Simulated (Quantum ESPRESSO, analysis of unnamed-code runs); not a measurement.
# V_O in YOF (P4/nmm): configuration coordinates (+1/0) (Quantum ESPRESSO), part 2 of 2

How strongly does a change of charge (+1/0) at V_O couple to the lattice of YOF (P4/nmm)? Model: a cell of 48 host atoms with 1 O taken out.

Quantum ESPRESSO 7.5; Quantum ESPRESSO plane-wave DFT, LDA, GBRV 1.5 LDA potentials; two charge states of a defect supercell and the line between their minima.

So far: Set-up; Relaxation at charge +1.

**3. Relaxation at charge 0**

Level of this step: Quantum ESPRESSO plane-wave DFT, LDA, GBRV 1.5 LDA potentials; relaxation of all atoms of a defect supercell at fixed charge in a uniform background (Quantum ESPRESSO).

The state with one electron more starts from the ideal cell with other random displacements.

File pw.in:

```
&CONTROL
  calculation = 'relax'
  prefix = 'pwscf'
  outdir = './tmp'
  pseudo_dir = './pseudo'
  tprnfor = .true.
  disk_io = 'low'
  nstep = 90
  forc_conv_thr = 0.00047
  etot_conv_thr = 0.0001
/
&SYSTEM
  ibrav = 0
  A = 7.54225329
  nat = 47
  ntyp = 3
  ecutwfc = 45
  ecutrho = 360
  nbnd = 197
  occupations = 'smearing'
  smearing = 'fd'
  degauss = 0.00073499
  nosym = .true.
/
&ELECTRONS
  conv_thr = 5d-08
  electron_maxstep = 100
  mixing_beta = 0.5
/
&IONS
  ion_dynamics = 'bfgs'
/
ATOMIC_SPECIES
Y     88.9058 y_lda_v1.4.uspp.F.UPF
O     15.9990 o_lda_v1.2.uspp.F.UPF
F     18.9984 f_lda_v1.4.uspp.F.UPF
CELL_PARAMETERS alat
   1.0000000005    0.0000000000    0.0000000000
   0.0000000000    1.0000000005    0.0000000000
   0.0000000000    0.0000000000    1.4201780488
ATOMIC_POSITIONS alat
Y      0.2492109386    0.0014100566    0.5085857677
Y     -0.0011170968    0.2461695739    0.2031665544
[... 16 atom lines left out ...]
Y      0.2503161505    0.4975653035    1.2206836259
[... 2 atom lines left out ...]
O      0.2521382805    0.7487762950    1.0675480982
[... 9 atom lines left out ...]
Y      0.5033869934    0.2520078187    0.9136578889
[... 1 atom line left out ...]
O      0.7461288409    0.2507217100    1.0623185175
[... 8 atom lines left out ...]
Y      0.7506234086    0.4997229619    1.2164390052
Y      0.5005468514    0.7464731815    0.9160493019
[... 2 atom lines left out ...]
F      0.4996402010    0.4952658720    0.7110792656
K_POINTS gamma
```

Run with:

```
$ OMP_NUM_THREADS=1 mpirun -n 4 pw.x -in pw.in > pw.out
```

Output:

```text
[shortened: banners, details of potentials and solvers, and blank lines are left out]
[banner, memory and clock lines left out]
     gamma-point specific algorithms are used
     one sub-group per band group will be used
     bravais-lattice index     =            0
     lattice parameter (alat)  =      14.2528  a.u.
     unit-cell volume          =    4111.9018 (a.u.)^3
     number of atoms/cell      =           47
     number of atomic types    =            3
     number of electrons       =       378.00
     number of Kohn-Sham states=          197
     kinetic-energy cutoff     =      45.0000  Ry
     charge density cutoff     =     360.0000  Ry
     scf convergence threshold =      5.0E-08
     mixing beta               =       0.5000
     number of iterations used =            8  plain     mixing
     energy convergence thresh.=      1.0E-04
     force convergence thresh. =      4.7E-04
     Exchange-correlation=  SLA  PZ   NOGX NOGC
                           (   1   1   0   0   0   0   0)
     nstep                     =           90
     crystal axes: (cart. coord. in units of alat)
               a(1) = (   1.000000   0.000000   0.000000 )
               a(2) = (   0.000000   1.000000   0.000000 )
               a(3) = (   0.000000   0.000000   1.420178 )
     PseudoPot. # 1 for Y  read from file:
     y_lda_v1.4.uspp.F.UPF
     Pseudo is Ultrasoft + core correction, Zval = 11.0
[...]
PseudoPot. # 2 for O  read from file:
     o_lda_v1.2.uspp.F.UPF
     Pseudo is Ultrasoft + core correction, Zval =  6.0
[...]
PseudoPot. # 3 for F  read from file:
     f_lda_v1.4.uspp.F.UPF
[...]
Total force =     0.001990     Total SCF correction =     0.000037
[...]
number of scf cycles    =  14
     number of bfgs steps    =  13
     energy             old  =   -2755.0963074879 Ry
     energy             new  =   -2755.0963168378 Ry
     CASE: energy            _new < energy            _old
     new trust radius        =       0.0018538508 bohr
[...]
ATOMIC_POSITIONS (alat)
Y                0.2495720908       -0.0004635224        0.5067476013
[...]
Self-consistent Calculation
     iteration #  1     ecut=    45.00 Ry     beta= 0.50
     total energy              =   -2755.09632145 Ry
     estimated scf accuracy    <       0.00000284 Ry
     iteration #  2     ecut=    45.00 Ry     beta= 0.50
[...]
total energy              =   -2755.09632186 Ry
     estimated scf accuracy    <          1.2E-09 Ry
     iteration #  6     ecut=    45.00 Ry     beta= 0.50
[...]
k = 0.0000 0.0000 0.0000 ( 10476 PWs)   bands (ev):
   -30.9997 -30.9515 -30.9507 -30.9495 -30.8936 -30.8431 -30.8284 -30.8275
[...]
the Fermi energy is    12.8214 ev
!    total energy              =   -2755.09632186 Ry
     estimated scf accuracy    <          1.6E-10 Ry
[...]
convergence has been achieved in   6 iterations
     Forces acting on atoms (cartesian axes, Ry/au):
     atom    1 type  1   force =     0.00007903   -0.00013966    0.00004439
[...]
Total force =     0.001655     Total SCF correction =     0.000031
[...]
bfgs converged in  15 scf cycles and  14 bfgs steps
[...]
End of BFGS Geometry Optimization
     Final energy             =   -2755.0963218617 Ry
[...]
ATOMIC_POSITIONS (alat)
Y                0.2495720908       -0.0004635224        0.5067476013
```

Step by step:

| step | energy less that of the first step (eV) |
| --- | --- |
| 0 | 0.0000 |
| 1 | -0.1391 |
| 2 | -0.2092 |
| 3 | -0.2353 |
| 4 | -0.2419 |
| 5 | -0.2485 |
| 6 | -0.2521 |
| 7 | -0.2535 |
| 8 | -0.2547 |
| 9 | -0.2553 |
| 10 | -0.2557 |
| 11 | -0.2559 |
| 12 | -0.2561 |
| 13 | -0.2562 |
| 14 | -0.2563 |

The atoms that moved most (Å):

| atom | dx | dy | dz | length |
| --- | --- | --- | --- | --- |
| O10 | 0.058 | 0.039 | -0.013 | 0.071 |
| F36 | -0.005 | 0.027 | -0.044 | 0.052 |
| Y20 | 0.018 | -0.046 | 0.001 | 0.049 |
| Y44 | -0.004 | 0.035 | -0.033 | 0.049 |
| Y32 | -0.026 | -0.034 | -0.016 | 0.046 |
| O45 | 0.002 | -0.045 | -0.004 | 0.045 |
| F41 | 0.014 | 0.027 | 0.029 | 0.042 |
| F47 | 0.001 | 0.029 | 0.029 | 0.042 |

Levels next to the filling edge at the end (bands from 1, the run's own zero):

| spin | band | energy (eV) | filled by count |
| --- | --- | --- | --- |
| both | 185 | 8.361 | yes |
| both | 186 | 8.362 | yes |
| both | 187 | 8.529 | yes |
| both | 188 | 8.529 | yes |
| both | 189 | 11.871 | yes |
| both | 190 | 13.569 | no |
| both | 191 | 13.569 | no |
| both | 192 | 13.811 | no |
| both | 193 | 13.870 | no |
| both | 194 | 14.056 | no |

First to last step the energy falls by 0.256 eV; the largest move, 0.07 Å, is that of O10.

**4. Single points along the line**

The straight line between the two minima reduces the change of structure to one coordinate; points past both ends test how harmonic the wells are.

R(λ) = R₀ + λ (R₁ − R₀), centre of mass held: λ = 0 is the minimum of charge 0, λ = 1 that of charge +1. One of the runs, charge +1 at λ = 0:

File pw.in:

```
&CONTROL
  calculation = 'scf'
  prefix = 'pwscf'
  outdir = './tmp'
  pseudo_dir = './pseudo'
  tprnfor = .true.
  disk_io = 'low'
/
&SYSTEM
  ibrav = 0
  A = 7.54225329
  nat = 47
  ntyp = 3
  ecutwfc = 45
  ecutrho = 360
  nbnd = 197
  occupations = 'smearing'
  smearing = 'fd'
  degauss = 0.00073499
  nspin = 2
  starting_magnetization(1) = 0.0455
  starting_magnetization(2) = 0.0833
  starting_magnetization(3) = 0.0714
  tot_magnetization = 1
  tot_charge = 1
  nosym = .true.
/
&ELECTRONS
  conv_thr = 5d-08
  electron_maxstep = 100
  mixing_beta = 0.3
  startingpot = 'file'
  startingwfc = 'file'
/
ATOMIC_SPECIES
Y     88.9058 y_lda_v1.4.uspp.F.UPF
O     15.9990 o_lda_v1.2.uspp.F.UPF
F     18.9984 f_lda_v1.4.uspp.F.UPF
CELL_PARAMETERS alat
   1.0000000005    0.0000000000    0.0000000000
   0.0000000000    1.0000000005    0.0000000000
   0.0000000000    0.0000000000    1.4201780488
ATOMIC_POSITIONS alat
Y      0.2495720908   -0.0004635224    0.5067476013
Y     -0.0003953881    0.2495019771    0.2043657495
[... 16 atom lines left out ...]
Y      0.2481063353    0.4994071667    1.2198584036
[... 2 atom lines left out ...]
O      0.2534872102    0.7455817992    1.0656549252
[... 9 atom lines left out ...]
Y      0.4999103007    0.2475618018    0.9114984018
[... 10 atom lines left out ...]
Y      0.7516746544    0.4993335693    1.2197562816
Y      0.4999821477    0.7511268170    0.9116411399
O      0.7464454712    0.7456657445    1.0656320719
[... 1 atom line left out ...]
F      0.4997171289    0.4991594021    0.7149703143
K_POINTS gamma
```

Output:

```text
[shortened: banners, details of potentials and solvers, and blank lines are left out]
[banner, memory and clock lines left out]
     gamma-point specific algorithms are used
     one sub-group per band group will be used
     bravais-lattice index     =            0
     lattice parameter (alat)  =      14.2528  a.u.
     unit-cell volume          =    4111.9018 (a.u.)^3
     number of atoms/cell      =           47
     number of atomic types    =            3
     number of electrons       =       377.00 (up: 189.00, down: 188.00)
     number of Kohn-Sham states=          197
     kinetic-energy cutoff     =      45.0000  Ry
     charge density cutoff     =     360.0000  Ry
     scf convergence threshold =      5.0E-08
     mixing beta               =       0.3000
     number of iterations used =            8  plain     mixing
     Exchange-correlation=  SLA  PZ   NOGX NOGC
                           (   1   1   0   0   0   0   0)
     crystal axes: (cart. coord. in units of alat)
[...]
total energy              =   -2756.11783304 Ry
     estimated scf accuracy    <       7.54489475 Ry
     total magnetization       =     1.00 Bohr mag/cell
[...]
iteration # 12     ecut=    45.00 Ry     beta= 0.30
[...]
k = 0.0000 0.0000 0.0000 ( 10476 PWs)   bands (ev):
   -31.5604 -31.5243 -31.5223 -31.5217 -31.1138 -31.0745 -31.0738 -31.0726
[...]
k = 0.0000 0.0000 0.0000 ( 10476 PWs)   bands (ev):
   -31.5177 -31.4822 -31.4802 -31.4798 -31.1129 -31.0738 -31.0731 -31.0719
[...]
the spin up/dw Fermi energies are    11.4103    9.9746 ev
!    total energy              =   -2755.94356608 Ry
     estimated scf accuracy    <       0.00000004 Ry
[...]
total magnetization       =     1.00 Bohr mag/cell
     absolute magnetization    =     1.02 Bohr mag/cell
     convergence has been achieved in  12 iterations
     Forces acting on atoms (cartesian axes, Ry/au):
     atom    1 type  1   force =    -0.00540433   -0.00011753   -0.01365436
[...]
Total force =     0.169887     Total SCF correction =     0.000735
```

Energies over each state's relaxed minimum (eV):

| λ | Q (amu½ Å) | charge +1 | charge 0 |
| --- | --- | --- | --- |
| -0.4 | -0.671 | 0.8932 | 0.0690 |
| 0 | 0.000 | 0.4520 | 0.0000 |
| 0.5 | 0.839 | 0.1114 | 0.1041 |
| 1 | 1.678 | 0.0000 | 0.3951 |
| 1.4 | 2.349 | 0.0703 | 0.7401 |

**5. Configuration-coordinate diagram**

Each curve is fitted by a parabola E = ½ Ω² Q² through its minimum; S = relaxation energy / ħΩ.

ΔQ = 1.678 amu½ Å, ΔR = 0.233 Å, modal mass 52.0 amu.

| state | ħΩ (meV) | relaxation energy (eV) | S | largest miss (meV) |
| --- | --- | --- | --- | --- |
| charge +1 | 36.8 | 0.452 | 12.30 | 2.8 |
| charge 0 | 33.7 | 0.395 | 11.73 | 13.1 |

**6. Results**

| Quantity | Value |
| --- | --- |
| ΔQ | 1.68 amu½ Å |
| relaxation energy of charge plus 1 | 0.45 eV |
| relaxation energy of charge 0 | 0.40 eV |
| Huang–Rhys factor of charge 0 | 11.7 |

**Reading.** The change of charge moves the atoms by ΔQ = 1.68 amu½ Å, and the cell's lattice takes up 0.45 eV (charge +1) and 0.40 eV (charge 0). From the minimum of charge 0 to that of charge +1 the largest moves are 0.06 to 0.08 Å, by 4 Y, 2 F and 3 O atoms, 2.2 to 2.6 Å from the defect's centre. These are differences at fixed charge from uncorrected cell energies; ions beyond the cell can't answer, so in an ionic host they are too small. No level is placed here, since that needs the host's edges and a correction. Limits: one start from small random displacements, which can miss a deeper distorted minimum; one cell of 47 atoms at the zone centre, images 7.5 Å apart; that one point can miss the host's band edges, so a level near an edge may be bound by the sampling alone; LDA makes the gap too small and tends to spread out bound carriers.

[Logs are printed without paths, hosts, clocks, repeated set-up lines and the standing remarks that a program may print on its own settings, such as how far it seeks lower states.]

[Hosts, paths, dates, database ids (printed as entryN), source tags and the programs' standing remarks are cut or masked in the printed files.]
